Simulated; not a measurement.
Computed results, one entry a study.

### A ladder of settings on Pnnm (COD entry) AlH3, size series (48 atoms)

The cell holds 48 atoms: 12 Al and 36 H. Cell: a = 10.761 Å, b = 7.356 Å, c = 5.775 Å, α = 90.0°, β = 90.0°, γ = 90.0°. It derives from AlH3 (Pnnm, COD entry), repeated 2×1×1. Pnnm (COD entry) AlH3 (cell 5.381, 7.356, 5.775, 90, 90, 90), 2 x 1 x 1 conventional cells; ideal positions.

```
method                                           : Kohn-Sham DFT, PBE, PAW (set soft_2), plane waves (and 1 further level or step)
program                                          : unnamed code
settings of one run                              : cutoff 420 eV, 1×1×2 k-mesh, Fermi-Dirac occupations, smearing width 0.025 eV, threads 4, repeats 1×1×1
cost                                             : 6 runs, 12 s in all on 4 threads of Arm Neoverse V1, shared host (the runs of this entry)
free energy per atom                             : -146.2299 eV/atom
density                                          : 1.308 g/cm³
pressure                                         : 0.2573 GPa
r.m.s. force component                           : 0.3672 eV/Å
spacing of highest filled and lowest empty level : 3.243 eV
wall time of the 6 DFT runs                      : 12 s
```

Tightening the reference moves its forces by 0.0054 % with the preset high at the same cutoff, within the tolerance. No finished run tests a higher cutoff or a denser k-mesh on its own, so convergence there is open. Of the other numerical variants, cutoff 350 eV (0.36 %) stays within 1 % of the reference; Γ point alone (37 %) lies over 1 %. The highest filled and lowest empty levels differ by 3.24 eV on the run's k-points; the mesh holds the band edges only if they fold onto it, so the gap at this level can be narrower or closed, while semilocal functionals tend to narrow gaps against experiment.

[Logs are printed without paths, hosts, clocks, repeated set-up lines and the standing remarks that a program may print on its own settings, such as how far it seeks lower states.]

[Hosts, paths, dates, database ids (printed as entryN), source tags and the programs' standing remarks are cut or masked in the printed files.]
